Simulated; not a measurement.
# Sc3InN (Pm-3m): Grüneisen parameters, part 2 of 2

Wanted: mode Grüneisen parameters of Sc3InN (Pm-3m).

DFT PBEsol, scalar-relativistic, plane waves, PAW; PAW set soft_1.

So far, highest frequency on the path or at a solved wavevector (cm⁻¹): step 2 (phonons on a q mesh) 495.

### 4. Phonons at the other volume, volume ratio 0.97

The phonons are repeated at this volume on the same k and q meshes.

File input.yaml:

```yaml
crystal:
  lattice:
    - [4.3709861282, 0.0, 0.0]
    - [0.0, 4.3709861282, 0.0]
    - [0.0, 0.0, 4.3709861282]
  atoms:
    - { symbol: Sc, position: [0.5, 0.5, 0.0] }
    - { symbol: Sc, position: [0.0, 0.5, 0.5] }
    - { symbol: Sc, position: [0.5, 0.0, 0.5] }
    - { symbol: In, position: [0.0, 0.0, 0.0] }
    - { symbol: "N", position: [0.5, 0.5, 0.5] }
kpoints:
  mp_grid: { grid: [8, 8, 8] }
hamiltonian:
  xc: pbesol
  pseudopotentials: { kind: paw, paw: { folder: soft_1 }, xc_functional: pbe }
scf:
  occupations: { method: methfessel_paxton, width: 0.2 }
output:
  eigenvalues: true
phonons:
  method: dfpt
  qmesh: [4, 4, 4]
  temperatures: { t_max: 1000, t_step: 50 }
  qpath:
    path:
      - [[0.0, 0.0, 0.0], [0.0, 0.5, 0.0], [0.5, 0.5, 0.0], [0.0, 0.0, 0.0], [0.5, 0.5, 0.5], [0.0, 0.5, 0.0]]
      - [[0.5, 0.5, 0.5], [0.5, 0.5, 0.0]]
    npoints: 10
```

The run is started by

```bash
dft run input.yaml --threads 4 --pin off --max-ram 10240MiB --backend cpu --events-out ev --progress --plain --runs-dir out
```

Numbers of over 12 decimals in the logs are rounded to 6 here.

Log:

```text
[...]
Crystal: 5 atoms, lattice volume = 83.510 Å³
Basis set: ecut = 420 eV, 1647 PW (Γ), exchange–correlation on 60×60×60 points (8 copies of the dense FFT grid, shifted against one another)
Bands: 31, of which v1, the nominal top of the filled ones, is band 26 counted from 1 (25 counted from 0)
Symmetry: 48 space group operations
k-points: 35 of 512
[...]
SCF iter   1: F=—  HF=-12244.429853 eV  |F-HF|=—  |Δ(HF+E_count)|=         —  Δρ=2.99e-2  dr2=8.85e-1  ethr=3.10e-3  ⟨swp⟩=4.0  Hψ=4037  notcnv=0
[...]
SCF iter  11: F=-12244.198441 eV  HF=-12244.198441 eV  |F-HF|=3.64e-12  |Δ(HF+E_count)|=  9.09e-12  S|Δr|=    0.00e0  Δρ=4.06e-8  dr2=1.13e-12  ethr=1.00e-12  ⟨swp⟩=5.5  Hψ=4145  notcnv=0
SCF 1 converged in 11 iterations: F = -12244.198441 eV  dr2 = 1.13e-12
[...]
NSCF: frozen V_eff on 35 k-points
[...]
SCF converged after 11 iterations
[...]
Free energy (F): -12244.198441 eV
[...]
Internal energy: -12244.199779 eV  (E = F + TS)
E sigma→0 (E₀):  -12244.198775 eV
Entropy (-TS):   0.001338 eV (0.268 meV/atom)
Fermi energy:    12.740867 eV
[...]
--- Band table (eV; the first three rows and the last of 35) ---
  k-point 0: bands = [... 22 lower, 11.8046, 11.8046, 12.1039, 12.1039, 12.1039, 14.2825, 14.2825, 14.2825, ... 1 higher]
  k-point 1: bands = [... 22 lower, 11.5414, 11.9311, 12.0378, 12.0378, 12.1443, 13.9661, 14.2529, 14.2529, ... 1 higher]
  k-point 2: bands = [... 22 lower, 10.6933, 11.8640, 11.8640, 12.2511, 12.2854, 13.8274, 14.4215, 14.4215, ... 1 higher]
  k-point 34: bands = [... 22 lower, 11.3023, 11.3023, 11.3023, 13.4616, 13.4616, 13.4616, 14.0099, 14.0099, ... 1 higher]
[...]
ASR residual: 1.462e-4 → 0.000e0 eV/Å²; symmetrization residual: 3.436e-6 eV/Å²
  ASR residual per site (eV/Å²): 1.29e-4 1.29e-4 1.29e-4 6.95e-7 1.46e-4
[...]
--- Phonons (arbitrary-q DFPT): 10 irreducible q on the 4×4×4 mesh ---
[...]
interpolated dispersion: 62 rows × 15 modes
[...]
```

Run time: 16 min. Hardware: 4 threads of Arm Neoverse V2, shared host; peak memory 3.6 GiB; 63 min of CPU time.

This step gave:

```yaml
sum_rule_residual_before_enforcement: 1.46e-4 eV/Å²
highest_frequency_on_the_path_or_at_a_solved_wavevector: 519.8 cm⁻¹
mean_frequency: 261.7 cm⁻¹
debye_temperature_second_moment: 548 K
logarithmic_mean_frequency: 229.3 cm⁻¹
highest_optical_mode_at_the_zone_centre_no_lo_to_term: 519.8 cm⁻¹
lowest_optical_zone_centre_mode: 161.2 cm⁻¹
lowest_mode_on_the_q_mesh_acoustic_modes_at_gamma_apart: 76.16 cm⁻¹
zero_point_energy_per_atom: 48.68 meV
heat_capacity_at_300_k: 21.48 J/(mol atoms K)
vibrational_entropy_at_300_k: 24.46 J/(mol atoms K)
edges_of_the_widest_gap_between_branches_on_path_and_mesh: 389.8, 489.6 cm⁻¹
```

Frequencies (cm⁻¹) solved at each irreducible wavevector; negative means imaginary. Frequencies by wavevector, by row:

```csv
q in reciprocal lattice units,star,mode 1,mode 2,mode 3,mode 4,mode 13,mode 14,mode 15
0 0 0,1,0,0,0,161.2,519.8,519.8,519.8
0 0 0.25,6,76.2,76.2,106.5,164.3,511.1,511.9,511.9
0 0 -0.5,3,115,115,134.1,164.7,503.6,503.6,519.2
0 0.25 0.25,12,90.2,99.4,125.6,171.2,504.3,506.2,507.3
0 0.25 -0.5,12,112.5,121.6,123.7,162.1,501.5,503.5,509.9
0 -0.5 -0.5,3,117.7,117.7,129.1,129.9,500.8,501,501
0.25 0.25 0.25,8,105,105,132.1,170.8,500.1,500.1,501.2
0.25 0.25 -0.5,12,117.7,119.6,123,161.6,497.8,498,500.4
0.25 -0.5 -0.5,6,119.5,119.5,124.5,133,491.2,491.6,491.6
-0.5 -0.5 -0.5,1,121.1,121.1,121.1,136.1,490.8,490.8,490.8
```

The highest optical mode at the zone centre (no LO-TO term) is 519.8 cm⁻¹, +29.7 cm⁻¹ against the base run.

### 5. Relaxing at another volume, volume ratio 1.03

The volume is scaled by 1.03 and held; symmetry leaves nothing to relax, so this is a single point. The modes can then be followed against volume.

input.yaml, the sections that differ from step 4:

```yaml
crystal:
  lattice:
    - [4.4593126755, 0.0, 0.0]
    - [0.0, 4.4593126755, 0.0]
    - [0.0, 0.0, 4.4593126755]
  atoms:
    - { symbol: Sc, position: [0.5, 0.5, 0.0] }
    - { symbol: Sc, position: [0.0, 0.5, 0.5] }
    - { symbol: Sc, position: [0.5, 0.0, 0.5] }
    - { symbol: In, position: [0.0, 0.0, 0.0] }
    - { symbol: "N", position: [0.5, 0.5, 0.5] }
output:
  forces: true
  stress: true
  eigenvalues: true
# kpoints, hamiltonian, scf: as in step 4
# phonons: removed
```

Log:

```text
[...]
Crystal: 5 atoms, lattice volume = 88.676 Å³
Basis set: ecut = 420 eV, 1743 PW (Γ), exchange–correlation on 60×60×60 points (8 copies of the dense FFT grid, shifted against one another)
Bands: 31, of which v1, the nominal top of the filled ones, is band 26 counted from 1 (25 counted from 0)
Symmetry: 48 space group operations
[...]
k-points: 35 of 512
[...]
k-point 0: bands = [... 22 lower, 10.9994, 10.9994, 11.3220, 11.3220, 11.3220, 13.3183, 13.3183, 13.3183, ... 1 higher]
  k-point 1: bands = [... 22 lower, 10.7424, 11.1189, 11.2478, 11.2478, 11.3612, 13.0027, 13.3045, 13.3045, ... 1 higher]
  k-point 2: bands = [... 22 lower, 9.9137, 11.0668, 11.0668, 11.4533, 11.4648, 12.8791, 13.4736, 13.4736, ... 1 higher]
  k-point 34: bands = [... 22 lower, 10.4420, 10.4420, 10.4420, 12.5350, 12.5350, 12.5350, 13.0919, 13.0919, ... 1 higher]
[key lines of the parts left out:]
SCF converged after 8 iterations
Free energy (F): -12244.201459 eV
Fermi energy:    11.906924 eV
P = ⅓ Tr σ = -3.1810 GPa (-31.810 kbar)
```

The job ended after 1.2 s (4 threads; peak memory 0.47 GiB).

This step gave:

```
pressure        : -3.181 GPa
volume per atom : 17.74 Å³
```

The run ends at a pressure of -3.18 GPa.

### 6. Phonons at the other volume, volume ratio 1.03

The phonons are repeated at this volume on the same k and q meshes.

input.yaml: that of step 5 with these lines changed.

```diff
@@ -19,4 +19,11 @@
 output:
-  forces: true
-  stress: true
   eigenvalues: true
+phonons:
+  method: dfpt
+  qmesh: [4, 4, 4]
+  temperatures: { t_max: 1000, t_step: 50 }
+  qpath:
+    path:
+      - [[0.0, 0.0, 0.0], [0.0, 0.5, 0.0], [0.5, 0.5, 0.0], [0.0, 0.0, 0.0], [0.5, 0.5, 0.5], [0.0, 0.5, 0.0]]
+      - [[0.5, 0.5, 0.5], [0.5, 0.5, 0.0]]
+    npoints: 10
```

Log:

```text
[...]
Crystal: 5 atoms, lattice volume = 88.676 Å³
Basis set: ecut = 420 eV, 1743 PW (Γ), exchange–correlation on 60×60×60 points (8 copies of the dense FFT grid, shifted against one another)
Bands: 31, of which v1, the nominal top of the filled ones, is band 26 counted from 1 (25 counted from 0)
Symmetry: 48 space group operations
k-points: 35 of 512
[...]
k-point 34: bands = [... 22 lower, 10.4420, 10.4420, 10.4420, 12.5350, 12.5350, 12.5350, 13.0919, 13.0919, ... 6 higher]
[...]
ASR residual: 1.978e-4 → 0.000e0 eV/Å²; symmetrization residual: 2.136e-6 eV/Å²
  ASR residual per site (eV/Å²): 1.98e-4 1.98e-4 1.98e-4 1.03e-5 1.36e-4
[...]
--- Phonons (arbitrary-q DFPT): 10 irreducible q on the 4×4×4 mesh ---
[...]
interpolated dispersion: 62 rows × 15 modes
[...]
[key lines of the parts left out:]
SCF converged after 10 iterations
Free energy (F): -12244.201459 eV
Fermi energy:    11.906927 eV
```

Run time: 17 min. Hardware: 4 threads; peak memory 4 GiB.

Numbers from this step:

- sum-rule residual before enforcement: 1.98e-4 eV/Å²
- highest frequency on the path or at a solved wavevector: 472.6 cm⁻¹
- mean frequency: 239 cm⁻¹
- Debye temperature (second moment): 496 K
- logarithmic mean frequency: 211 cm⁻¹
- highest optical mode at the zone centre (no LO-TO term): 461.9 cm⁻¹
- lowest optical zone-centre mode: 146.0 cm⁻¹
- lowest mode on the q mesh (acoustic modes at Γ apart): 71.99 cm⁻¹
- zero-point energy per atom: 44.45 meV
- heat capacity at 300 K: 21.99 J/(mol atoms K)
- vibrational entropy at 300 K: 26.24 J/(mol atoms K)
- edges of the widest gap between branches, on path and mesh: 352.7, 436 cm⁻¹

Frequencies (cm⁻¹) solved at each irreducible wavevector; negative means imaginary. Frequencies by wavevector, by row:

```
q in reciprocal lattice units  star  mode 1  mode 2  mode 3  mode 4  mode 13  mode 14  mode 15
                        0 0 0     1       0       0       0     146    461.9    461.9    461.9
                     0 0 0.25     6      72      72    97.3     150    453.7    453.7      459
                     0 0 -0.5     3   106.9   106.9   122.6   154.2    445.1    445.1    472.6
                  0 0.25 0.25    12    83.7    92.9   115.5   157.4    448.8    451.3      454
                  0 0.25 -0.5    12   105.8   111.8   114.3   151.7    444.6      448    462.5
                  0 -0.5 -0.5     3   110.3   110.3   117.3   122.4    441.5    452.8    452.8
               0.25 0.25 0.25     8    98.3    98.3   120.6   156.3    446.6    446.6    448.2
               0.25 0.25 -0.5    12   110.5   111.2   114.4   153.2    443.5    443.8    452.3
               0.25 -0.5 -0.5     6   112.6   112.6   115.6   126.3      436    442.9    442.9
               -0.5 -0.5 -0.5     1   114.4   114.4   114.4   130.4    441.2    441.2    441.2
```

The highest optical mode at the zone centre (no LO-TO term) is 461.9 cm⁻¹, -28.2 cm⁻¹ against the base run.

### 7. Grüneisen parameters

The Grüneisen parameter of a mode is minus the logarithmic change of its frequency with volume, −d ln ω / d ln V; weighted by heat capacity it gives the expansion.

Numbers from this step:

- bulk modulus: 115.1 GPa

The phonon branches at the labelled points (cm⁻¹):

| point | branch 1 | branch 2 | branch 3 | branch 4 | branch 12 | branch 13 | branch 14 | branch 15 |
| --- | --- | --- | --- | --- | --- | --- | --- | --- |
| Γ | 0 | 0 | 0 | 154 | 289 | 490 | 490 | 490 |
| halfway | 74 | 74 | 102 | 157 | 291 | 482 | 482 | 484 |
| X | 111 | 111 | 128 | 159 | 290 | 474 | 474 | 495 |
| halfway | 109 | 117 | 119 | 157 | 314 | 474 | 474 | 486 |
| M | 114 | 114 | 123 | 126 | 333 | 471 | 476 | 476 |
| halfway | 87 | 96 | 120 | 164 | 303 | 477 | 477 | 479 |
| Γ | 0 | 0 | 0 | 154 | 289 | 490 | 490 | 490 |
| halfway | 102 | 102 | 126 | 163 | 314 | 473 | 473 | 474 |
| R | 118 | 118 | 118 | 133 | 371 | 466 | 466 | 466 |
| halfway | 114 | 115 | 119 | 157 | 328 | 470 | 470 | 476 |
| X | 111 | 111 | 128 | 159 | 290 | 474 | 474 | 495 |
| jump to R | 118 | 118 | 118 | 133 | 371 | 466 | 466 | 466 |
| halfway | 116 | 116 | 120 | 130 | 346 | 463 | 467 | 467 |
| M | 114 | 114 | 123 | 126 | 333 | 471 | 476 | 476 |

The same for volume x 0.97:

| point | branch 1 | branch 2 | branch 3 | branch 4 | branch 12 | branch 13 | branch 14 | branch 15 |
| --- | --- | --- | --- | --- | --- | --- | --- | --- |
| Γ | 0 | 0 | 0 | 161 | 298 | 520 | 520 | 520 |
| X | 115 | 115 | 134 | 165 | 308 | 504 | 504 | 519 |
| M | 118 | 118 | 129 | 130 | 351 | 501 | 501 | 501 |
| Γ | 0 | 0 | 0 | 161 | 298 | 520 | 520 | 520 |
| R | 121 | 121 | 121 | 136 | 390 | 491 | 491 | 491 |
| X | 115 | 115 | 134 | 165 | 308 | 504 | 504 | 519 |
| R | 121 | 121 | 121 | 136 | 390 | 491 | 491 | 491 |
| M | 118 | 118 | 129 | 130 | 351 | 501 | 501 | 501 |

The same for volume x 1.03:

```
point  branch 1  branch 2  branch 3  branch 4  branch 12  branch 13  branch 14  branch 15
    Γ         0         0         0       146        280        462        462        462
    X       107       107       123       154        273        445        445        473
    M       110       110       117       122        316        442        453        453
    Γ         0         0         0       146        280        462        462        462
    R       114       114       114       130        353        441        441        441
    X       107       107       123       154        273        445        445        473
    R       114       114       114       130        353        441        441        441
    M       110       110       117       122        316        442        453        453
```

Mode Grueneisen parameter -dln(w)/dln(V), modes matched by rank; at Γ the acoustic branches take the value of a neighbouring point of the path. Mode grüneisen parameters along the path, in :

| point | branch 1 | branch 2 | branch 3 | branch 4 | branch 12 | branch 13 | branch 14 | branch 15 |
| --- | --- | --- | --- | --- | --- | --- | --- | --- |
| Γ | 0.84 | 0.84 | 1.77 | 1.65 | 1.04 | 1.97 | 1.97 | 1.97 |
| halfway | 0.94 | 0.94 | 1.51 | 1.52 | 1.42 | 1.98 | 2.01 | 1.82 |
| X | 1.22 | 1.22 | 1.49 | 1.09 | 2.00 | 2.06 | 2.06 | 1.57 |
| halfway | 1.02 | 1.40 | 1.32 | 1.10 | 1.61 | 2.01 | 1.95 | 1.63 |
| M | 1.08 | 1.08 | 1.60 | 0.99 | 1.74 | 2.10 | 1.69 | 1.69 |
| halfway | 1.25 | 1.13 | 1.41 | 1.40 | 1.35 | 1.94 | 1.91 | 1.85 |
| Γ | 0.98 | 1.47 | 1.45 | 1.65 | 1.04 | 1.97 | 1.97 | 1.97 |
| halfway | 1.10 | 1.10 | 1.52 | 1.48 | 1.31 | 1.89 | 1.89 | 1.86 |
| R | 0.95 | 0.95 | 0.95 | 0.71 | 1.67 | 1.77 | 1.77 | 1.77 |
| halfway | 1.05 | 1.21 | 1.21 | 0.89 | 1.51 | 1.92 | 1.92 | 1.68 |
| X | 1.22 | 1.22 | 1.49 | 1.09 | 2.00 | 2.06 | 2.06 | 1.57 |
| jump to R | 0.95 | 0.95 | 0.95 | 0.71 | 1.67 | 1.77 | 1.77 | 1.77 |
| halfway | 0.99 | 0.99 | 1.24 | 0.86 | 1.64 | 1.99 | 1.74 | 1.74 |
| M | 1.08 | 1.08 | 1.60 | 0.99 | 1.74 | 2.10 | 1.69 | 1.69 |

(dS/dlnV)/C_V. Thermodynamic Grueneisen parameter against temperature:

```csv
temperature (K),thermodynamic Grueneisen parameter
50,1.22
100,1.26
150,1.3
200,1.33
250,1.35
300,1.36
350,1.36
400,1.37
450,1.37
500,1.38
550,1.38
600,1.38
650,1.38
700,1.38
750,1.39
800,1.39
850,1.39
900,1.39
950,1.39
1000,1.39
```

Gamma C_V/(B V) at the static volume. Table of volume expansion by temperature:

| temperature (K) | volume expansion (1e-6/K) |
| --- | --- |
| 50 | 3.92 |
| 100 | 11.9 |
| 150 | 17.4 |
| 200 | 21 |
| 250 | 23.3 |
| 300 | 24.7 |
| 350 | 25.7 |
| 400 | 26.4 |
| 450 | 26.9 |
| 500 | 27.3 |
| 550 | 27.6 |
| 600 | 27.8 |
| 650 | 28 |
| 700 | 28.1 |
| 750 | 28.3 |
| 800 | 28.3 |
| 850 | 28.4 |
| 900 | 28.5 |
| 950 | 28.6 |
| 1000 | 28.6 |

### 8. Results

* bulk modulus: 115 GPa
* thermodynamic Grüneisen parameter at 300 K: 1.358
* volume expansion at 300 K, estimated: 24.74 × 10⁻⁶ K⁻¹

What this shows: By this estimate the volume grows by 24.7 × 10⁻⁶ per kelvin at 300 K. The highest optical mode at Γ goes from 520 to 462 cm⁻¹ as the cell grows, a Grüneisen parameter of 1.97. Mode parameters on the path run from 0.62 to 2.5, with a median of 1.3. Branches are matched by rank, so values near crossings are rough. The expansion is the Grüneisen estimate at the static volume, with the static bulk modulus. With no gap, or one that is small against the smearing, the frequencies hang on the k mesh and the smearing, most of all near Kohn anomalies. The phonon runs are without spin polarisation, although the cell has an odd electron count. The PAW files were made for PBE and serve the other functionals too.

[Logs are printed without paths, hosts, clocks, repeated set-up lines and the standing remarks that a program may print on its own settings, such as how far it seeks lower states.]

[Hosts, paths, dates, database ids (printed as entryN), source tags and the programs' standing remarks are cut or masked in the printed files.]
